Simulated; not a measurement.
Computed results, one entry a study.

```
! title: Lattice dynamics of SrHfO3 (Pm-3m)
! method: DFT PBEsol, scalar-relativistic, plane waves, PAW; PAW set soft_1
! program: unnamed code
! settings of one run: cutoff 420 eV, 8×8×8 k-mesh, 4×4×4 q-mesh, fixed occupations, PAW set soft 1
! cost: 2 runs, 20 min in all on 4 threads of Arm Neoverse V1, shared host (the runs of this entry)
! notes: The program’s warnings: vibrations at or below zero. Spin-orbit coupling is left out, which can matter for the heavy elements here. The PAW files were made for PBE and serve the other functionals too. With the macroscopic field of the longitudinal modes the top of the zone-centre spectrum lies at 752 cm⁻¹, against 588 cm⁻¹ without it. These are harmonic frequencies at zero temperature: anharmonic shifts, linewidths and thermal expansion are left out.
! space group (within 0.01 Å): Pm-3m
! volume per atom: 13.8 Å³
! gap on the k-mesh: 3.72 eV
! highest optical mode at the zone centre (no LO-TO term): 588 cm⁻¹
! top of the zone-centre spectrum with the field: 752 cm⁻¹
! lowest optical zone-centre mode: -58.7 cm⁻¹
! mean high-frequency dielectric constant: 4.47
! largest Born charge (third of the trace): 5.77 e
! lowest mode on the q mesh (acoustic modes at Γ apart): -176 cm⁻¹
! highest frequency on the path or at a solved wavevector: 866 cm⁻¹
! imaginary modes on the 4×4×4 q mesh: yes
CELL_PARAMETERS angstrom
4.10624 0.00000 0.00000
0.00000 4.10624 0.00000
0.00000 0.00000 4.10624
ATOMIC_POSITIONS crystal
Sr 0.50000 0.50000 0.50000
Hf 0.00000 0.00000 0.00000
O 0.50000 0.00000 0.00000
O 0.00000 0.50000 0.00000
O 0.00000 0.00000 0.50000
```

[Logs are printed without paths, hosts, clocks, repeated set-up lines and the standing remarks that a program may print on its own settings, such as how far it seeks lower states.]

[Hosts, paths, dates, database ids (printed as entryN), source tags and the programs' standing remarks are cut or masked in the printed files.]
